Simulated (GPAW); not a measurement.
**Cost against accuracy in the optics of WS2 (model structure)**

Settings are changed, step by step, from a base run on WS2 (model structure). The structure is a model built here, which may or may not match a known phase. The cell given below was relaxed beforehand with the unnamed code.

Method: DFT, PBE, plane-wave PAW (GPAW data sets), scalar-relativistic, RPA, optical limit, in GPAW 26.7.0.

## (1) Starting point

The cell holds 3 atoms: 1 W and 2 S. Cell: a = 3.212 Å, b = 3.212 Å, c = 19.057 Å, α = 90.0°, β = 90.0°, γ = 60.0°. All Mo replaced by W in a single layer of MoS2. Vacuum lies along c.

As a file:

```
W S
1.0
     3.21242    0.00000    0.00000
     1.60621    2.78204    0.00000
     0.00000    0.00000   19.05750
W S
1 2
Direct
  0.33333 0.33333 0.50000
  0.00000 0.00000 0.41732
  0.66667 0.66667 0.58268
```

## (2) Bands for the response

At the fixed density, many empty bands are solved on the mesh of the response, since the spectrum sums over them.

This step: DFT, PBE, plane-wave PAW (GPAW data sets), scalar-relativistic, bands at fixed density (GPAW 26.7.0).

File nscf.py:

```python
from ase.dft.bandgap import bandgap
from gpaw import GPAW, FermiDirac

calc = GPAW('gs.gpw').fixed_density(kpts={'size': (24, 24, 1), 'gamma': True}, nbands=38, convergence={'bands': 32},
                                    occupations=FermiDirac(0.05), txt='nscf.txt')
print('gap (eV)', bandgap(calc, output=None)[0])
print('direct gap (eV)', bandgap(calc, direct=True, output=None)[0])
calc.write('full.gpw', mode='all')
```

The run is started by

```console
OMP_NUM_THREADS=1 python nscf.py
```

Numbers of over 12 decimals in the logs are rounded to 6 here.

The program printed:

```text
Diagonalizing LCAO Hamiltonian
Converting LCAO to pw mode
convergence criteria:
- Maximum integral of absolute [eigenst]ate change: 4e-08 eV^2 / valence electron
maximum number of iterations: 150

SCF iterations
|iter     |      energy | eigst |  dens |
|iter:   1||             | +2.82 |       |
|iter:   2||             | +1.33 |       |
|iter:   3||             | +0.14 |       |
[...]
|iter:  11||             | -6.51 |       |
|iter:  12||             | -7.17 |       |
|iter:  13||             | -7.71c|       |
SCF steps: 13
  __  _  _
 | _ |_)|_||  |
 |__||  | ||/\| - 26.7.0

Versions:
  Python: 3.12.14
  ASE:    3.29.0
  Numpy:  2.5.5
  Scipy:  1.18.1
  Libxc:  7.0.0

Input parameters:
  mode=PW(ecut=500.0),
  convergence={'bands': 32},
  gpts=array([ 18,  18, 100]),
  kpts=MonkhorstPack(size=(24, 24, 1), gamma=True),
  maxiter=150,
  nbands=38,
  occupations=Occupations(name='fermi-dirac', width=0.05, fixmagmom=False),
  parallel={},
  xc=XC(name='PBE')

--- standard output ---
gap (eV) 0.0
direct gap (eV) 0.0
```

The job ended after 3.1 min (1 thread of Arm Neoverse V2, shared host; peak memory 0.41 GiB).

## (3) Dielectric function, RPA

Transitions between filled and empty bands, summed over the zone, give the optical response, so mesh, band count and broadening shape it.

The induced potential is part of this response.

This step: DFT, PBE, plane-wave PAW (GPAW data sets), scalar-relativistic, RPA, optical limit (GPAW 26.7.0).

File df.py:

```python
from gpaw.response.df import DielectricFunction

df = DielectricFunction('full.gpw', frequencies={'type': 'nonlinear', 'domega0': 0.03, 'omega2': 8},
                        ecut=50,
                        eta=0.1,
                        nbands=32,
                        truncation='2D',
                        rate=0.2,
                        txt='df.txt')
for direction in ['x', 'z']:
    df.get_polarizability(xc='RPA', direction=direction, filename=f'df_{direction}.csv')
```

The run is started by

```console
OMP_NUM_THREADS=1 python df.py
```

The program printed:

```text
Using integrator: PointIntegrator
NonLinearFrequencyDescriptor(from 0.000 to 89.005 eV, 530 points)
Nonperiodic BCs:  [False False  True]
Using integrator: PointIntegrator
NonLinearFrequencyDescriptor(from 0.000 to 89.005 eV, 530 points)
Nonperiodic BCs:  [False False  True]
Using integrator: PointIntegrator

Calculating chi0 body with:
    Ground state adapter containing:
    Number of spins: 1
    Number of kpoints: 576
    Number of irreducible kpoints: 61
    Number of completely occupied states: 12
    Number of partially occupied states: 15

[...]
Integral kind: spectral function wings

Calculating drude chi0 with:
    Number of frequency points:530
    Plasma frequency decay rate: 0.2 eV

    Ground state adapter containing:
    Number of spins: 1
    Number of kpoints: 576
    Number of irreducible kpoints: 61
    Number of completely occupied states: 12
    Number of partially occupied states: 15

Symmetries of q_c:
    Direct symmetries (Uq -> q): 6
    Indirect symmetries (TUq -> q): 6
In total 12 allowed symmetries.

61 groups of equivalent kpoints. 89.409722% reduction.

Integral kind: intraband
Plasma frequency:
[[2.34+0.j 0.  +0.j 0.  -0.j]
 [0.  +0.j 2.34+0.j 0.  +0.j]
 [0.  -0.j 0.  +0.j 0.02+0.j]]
```

It took 31 s on 1 thread; peak memory 0.65 GiB.

This step gave:

| Quantity | Value |
| --- | --- |
| strongest absorbance peak | 6.677 eV |
| peak absorbance | 17.24 % |

Absorbance of the free sheet, E ∥ x against photon energy; read off at these points:

```csv
photon energy (eV),"absorbance of the free sheet, E ∥ x (%)"
0.750,7.97
1.000,10.9
1.043,11.2
1.250,9.01
1.500,5.65
1.750,4.67
2.000,3.52
2.250,4.18
2.500,4.40
2.750,4.54
3.000,4.35
3.250,5.18
3.500,5.95
3.750,5.94
4.000,5.43
4.250,5.39
4.500,8.50
4.750,9.93
5.000,13.8
5.173,15.9
5.250,15.4
5.500,13.2
5.750,12.3
6.000,12.9
6.250,15.1
6.500,14.9
6.656,17.2
6.750,16.9
7.000,15.3
7.250,13.2
7.500,11.1
7.750,9.49
8.000,7.45
8.250,8.00
8.500,9.18
8.750,11.5
9.000,11.5
9.088,12.3
9.250,10.8
9.500,10.2
9.750,9.50
10.000,10.9
10.250,10.6
10.500,9.43
10.750,9.35
```

The most distinct maxima of the absorbance of the free sheet, E ∥ x lie at 1.04, 5.17, 6.66, 9.09 and 10.03 eV, the highest at 6.66 eV.

## (4) Tetrahedron sum

Another way to do the sum over the zone.

Edit df.py of step 3 so:

```diff
@@ -7,5 +7,6 @@
                         truncation='2D',
+                        integrationmode='tetrahedron integration',
                         rate=0.2,
                         txt='df.txt')
-for direction in ['x', 'z']:
+for direction in ['x']:
     df.get_polarizability(xc='RPA', direction=direction, filename=f'df_{direction}.csv')
```

The run is started by

```console
OMP_NUM_THREADS=1 python df.py
```

The program printed:

```text
Using integrator: TetrahedronIntegrator
NonLinearFrequencyDescriptor(from 0.000 to 89.005 eV, 530 points)
Nonperiodic BCs:  [False False  True]
Using integrator: TetrahedronIntegrator
NonLinearFrequencyDescriptor(from 0.000 to 89.005 eV, 530 points)
Nonperiodic BCs:  [False False  True]
Using integrator: TetrahedronIntegrator

Calculating chi0 body with:
    Ground state adapter containing:
    Number of spins: 1
    Number of kpoints: 576
    Number of irreducible kpoints: 61
    Number of completely occupied states: 12
    Number of partially occupied states: 15

[...]
In total 12 allowed symmetries.

61 groups of equivalent kpoints. 89.409722% reduction.

Calculating drude chi0 with:
    Number of frequency points:530
    Plasma frequency decay rate: 0.2 eV

    Ground state adapter containing:
    Number of spins: 1
    Number of kpoints: 576
    Number of irreducible kpoints: 61
    Number of completely occupied states: 12
    Number of partially occupied states: 15

Symmetries of q_c:
    Direct symmetries (Uq -> q): 6
    Indirect symmetries (TUq -> q): 6
In total 12 allowed symmetries.

61 groups of equivalent kpoints. 89.409722% reduction.

Plasma frequency:
[[1.69+0.j 0.  +0.j 0.  +0.j]
 [0.  +0.j 1.69+0.j 0.  +0.j]
 [0.  -0.j 0.  +0.j 0.  +0.j]]
```

Wall time 55 s (1 thread); peak memory 0.66 GiB.

Read-outs, printed or worked out from the files:

| Property | Result |
| --- | --- |
| strongest absorbance peak | 6.710 eV |
| peak absorbance | 17.06 % |

The tetrahedron sum gives smoother curves; where it departs from the point sum, at least one of the two isn't converged on this mesh.

The absorbance of the free sheet has structure finer than the step of the table below, so its rows give means over 0.5 eV, whole bins alone (the curve runs from 0.619 to 10.9 eV). Peaks (eV: height): base run 1.04: 11.2, 5.17: 15.9, 6.66: 17.2, 9.09: 12.3, 10.03: 10.9; tetrahedron sum 1.11: 10.0, 5.22: 15.2, 6.71: 17.1, 9.09: 12.7.

The runs together. Table of absorbance of the free sheet by photon energy; means over each step:

```csv
photon energy (eV),base run (%),tetrahedron sum (%)
1.0,9.63,8.62
1.5,5.84,5.68
2.0,4.04,3.45
2.5,4.44,4.10
3.0,4.69,4.77
3.5,5.66,5.81
4.0,5.50,5.74
4.5,8.13,7.53
5.0,13.3,12.6
5.5,13.5,13.3
6.0,13.2,13.3
6.5,15.8,15.7
7.0,15.1,15.0
7.5,11.4,11.7
8.0,8.01,8.21
8.5,9.59,9.80
9.0,11.5,12.0
9.5,10.1,10.2
10.0,10.6,10.2
10.5,9.61,9.26
```

The strongest peak goes from 6.68 to 6.71 eV, at about the same cost with the bands' step included (this step alone took 55 s, against 31 s). The two runs hold different numbers of directions, so their times don't compare closely.

## (5) Broadening, 0.02 eV

Only the lines' width or shape changes, not the transitions.

Edit df.py of step 4 so:

```diff
@@ -4,6 +4,5 @@
                         ecut=50,
-                        eta=0.1,
+                        eta=0.02,
                         nbands=32,
                         truncation='2D',
-                        integrationmode='tetrahedron integration',
                         rate=0.2,
```

The run is started by

```console
OMP_NUM_THREADS=1 python df.py
```

The program printed:

```text
Using integrator: PointIntegrator
NonLinearFrequencyDescriptor(from 0.000 to 89.005 eV, 530 points)
Nonperiodic BCs:  [False False  True]
Using integrator: PointIntegrator
NonLinearFrequencyDescriptor(from 0.000 to 89.005 eV, 530 points)
Nonperiodic BCs:  [False False  True]
Using integrator: PointIntegrator

Calculating chi0 body with:
    Ground state adapter containing:
    Number of spins: 1
    Number of kpoints: 576
    Number of irreducible kpoints: 61
    Number of completely occupied states: 12
    Number of partially occupied states: 15

[...]
Integral kind: spectral function wings

Calculating drude chi0 with:
    Number of frequency points:530
    Plasma frequency decay rate: 0.2 eV

    Ground state adapter containing:
    Number of spins: 1
    Number of kpoints: 576
    Number of irreducible kpoints: 61
    Number of completely occupied states: 12
    Number of partially occupied states: 15

Symmetries of q_c:
    Direct symmetries (Uq -> q): 6
    Indirect symmetries (TUq -> q): 6
In total 12 allowed symmetries.

61 groups of equivalent kpoints. 89.409722% reduction.

Integral kind: intraband
Plasma frequency:
[[2.34+0.j 0.  +0.j 0.  -0.j]
 [0.  +0.j 2.34+0.j 0.  +0.j]
 [0.  -0.j 0.  +0.j 0.02+0.j]]
```

Wall time 31 s (1 thread); peak memory 0.65 GiB.

The sum runs over mesh points 0.09 Å⁻¹ apart with no interpolation, so peaks are partly noise of the mesh, and the Drude plasma energy, a sum over the Fermi surface, isn't converged.

The absorbance of the free sheet has structure finer than the step of the table below, so its rows give means over 0.25 eV, whole bins alone (the curve runs from 0.619 to 10.9 eV). Peaks (eV: height): base run 1.043: 11.2, 5.173: 15.9, 6.656: 17.2, 9.088: 12.3, 10.026: 10.9; broadening, 0.02 eV 1.043: 14.4, 5.125: 19.8, 6.282: 17.7, 6.602: 20.8, 8.704: 13.3, 9.088: 15.2, 10.026: 12.0.

The runs together. Absorbance of the free sheet against photon energy; means over each step:

```csv
photon energy (eV),base run (%),"broadening, 0.02 eV (%)"
0.75,8.03,7.80
1.00,10.3,12.1
1.25,8.85,8.89
1.50,5.60,4.94
1.75,4.62,4.59
2.00,3.75,2.98
2.25,4.18,4.06
2.50,4.44,4.32
2.75,4.40,4.51
3.00,4.53,4.19
3.25,5.25,5.18
3.50,5.77,5.95
3.75,5.78,5.84
4.00,5.45,5.13
4.25,5.71,4.58
4.50,8.41,8.90
4.75,10.00,9.66
5.00,13.6,14.3
5.25,15.3,16.7
5.50,13.4,13.5
5.75,12.4,12.0
6.00,13.0,12.9
6.25,14.8,15.5
6.50,15.5,15.3
6.75,16.8,18.1
7.00,15.2,15.7
7.25,13.2,13.3
7.50,11.3,10.9
7.75,9.54,9.32
8.00,7.69,6.66
8.25,8.01,7.48
8.50,9.38,8.86
8.75,11.3,12.1
9.00,11.6,12.0
9.25,11.1,11.0
9.50,10.1,10.1
9.75,9.68,9.19
10.00,10.8,11.2
10.25,10.5,10.8
10.50,9.46,9.19
10.75,9.30,9.23
```

## (6) Another setting tried

In this try the input is made faulty on purpose, to show what that does.

Edit df.py of step 5 so:

```diff
@@ -4,3 +4,3 @@
                         ecut=50,
-                        eta=0.02,
+                        eta=0.005,
                         nbands=32,
```

The run is started by

```console
OMP_NUM_THREADS=1 python df.py
```

The program printed:

```text
Using integrator: PointIntegrator
NonLinearFrequencyDescriptor(from 0.000 to 89.005 eV, 530 points)
Nonperiodic BCs:  [False False  True]
Using integrator: PointIntegrator
NonLinearFrequencyDescriptor(from 0.000 to 89.005 eV, 530 points)
Nonperiodic BCs:  [False False  True]
Using integrator: PointIntegrator

Calculating chi0 body with:
    Ground state adapter containing:
    Number of spins: 1
    Number of kpoints: 576
    Number of irreducible kpoints: 61
    Number of completely occupied states: 12
    Number of partially occupied states: 15

    Linear response parametrization:
    q_c: [0.0, 0.0, 0.0]
    Number of frequency points: 530
    Planewave cutoff: 50.0
    Number of bands: 32
    Number of planewaves: 123
    Broadening (eta): 0.005

Integrating chi0 body.

Symmetries of q_c:
    Direct symmetries (Uq -> q): 6
    Indirect symmetries (TUq -> q): 6
In total 12 allowed symmetries.

61 groups of equivalent kpoints. 89.409722% reduction.

Integral kind: spectral function

Calculating chi0 optical extensions with:
    Ground state adapter containing:
    Number of spins: 1
    Number of kpoints: 576
    Number of irreducible kpoints: 61
    Number of completely occupied states: 12
    Number of partially occupied states: 15

    Linear response parametrization:
    Number of frequency points: 530
    Planewave cutoff: 50.0
    Number of bands: 32
    Number of planewaves: 123
    Broadening (eta): 0.005
Integrating chi0 head and wings.

Symmetries of q_c:
    Direct symmetries (Uq -> q): 6
    Indirect symmetries (TUq -> q): 6
In total 12 allowed symmetries.

61 groups of equivalent kpoints. 89.409722% reduction.

Integral kind: spectral function wings

Calculating drude chi0 with:
    Number of frequency points:530
    Plasma frequency decay rate: 0.2 eV

    Ground state adapter containing:
    Number of spins: 1
    Number of kpoints: 576
    Number of irreducible kpoints: 61
    Number of completely occupied states: 12
    Number of partially occupied states: 15

Symmetries of q_c:
    Direct symmetries (Uq -> q): 6
    Indirect symmetries (TUq -> q): 6
In total 12 allowed symmetries.

61 groups of equivalent kpoints. 89.409722% reduction.

Integral kind: intraband
Plasma frequency:
[[2.34+0.j 0.  +0.j 0.  -0.j]
 [0.  +0.j 2.34+0.j 0.  +0.j]
 [0.  -0.j 0.  +0.j 0.02+0.j]]
```

Wall time 31 s (1 thread); peak memory 0.65 GiB.

The run finished. A setting was moved off its sound value on purpose, so it serves as a test and not as the result.

The fault put into the input: a broadening far under the mesh's level spacing.

The cure is to go back to the base run's input.

The absorbance of the free sheet has structure finer than the step of the table below, so its rows give means over 0.25 eV, whole bins alone (the curve runs from 0.619 to 10.9 eV). Peaks (eV: height): sound run 1.043: 11.2, 5.173: 15.9, 6.656: 17.2, 9.088: 12.3, 10.026: 10.9; this run 4.981: 18.5, 5.125: 22.5, 5.416: 18.8, 6.282: 18.8, 6.387: 18.2, 6.602: 23.5, 6.710: 21.0.

The runs together. Absorbance of the free sheet against photon energy; means over each step:

```csv
photon energy (eV),sound run (%),this run (%)
0.75,8.03,7.76
1.00,10.3,12.5
1.25,8.85,8.68
1.50,5.60,4.74
1.75,4.62,4.63
2.00,3.75,2.81
2.25,4.18,3.98
2.50,4.44,4.28
2.75,4.40,4.60
3.00,4.53,4.09
3.25,5.25,5.12
3.50,5.77,5.98
3.75,5.78,5.85
4.00,5.45,5.07
4.25,5.71,4.22
4.50,8.41,9.09
4.75,10.00,9.56
5.00,13.6,14.2
5.25,15.3,16.9
5.50,13.4,13.4
5.75,12.4,11.8
6.00,13.0,12.9
6.25,14.8,15.6
6.50,15.5,15.0
6.75,16.8,18.3
7.00,15.2,15.8
7.25,13.2,13.3
7.50,11.3,10.7
7.75,9.54,9.28
8.00,7.69,6.41
8.25,8.01,7.36
8.50,9.38,8.64
8.75,11.3,12.3
9.00,11.6,12.0
9.25,11.1,10.8
9.50,10.1,10.2
9.75,9.68,9.06
10.00,10.8,11.3
10.25,10.5,10.9
10.50,9.46,9.11
10.75,9.30,9.21
```

(Part 1 of 2 ends here.)

[Machine, clock and banner lines and Python warnings are left out of the logs.]

[Logs are printed without paths, hosts, clocks, repeated set-up lines and the standing remarks that a program may print on its own settings, such as how far it seeks lower states.]

[Hosts, paths, dates, database ids (printed as entryN), source tags and the programs' standing remarks are cut or masked in the printed files.]
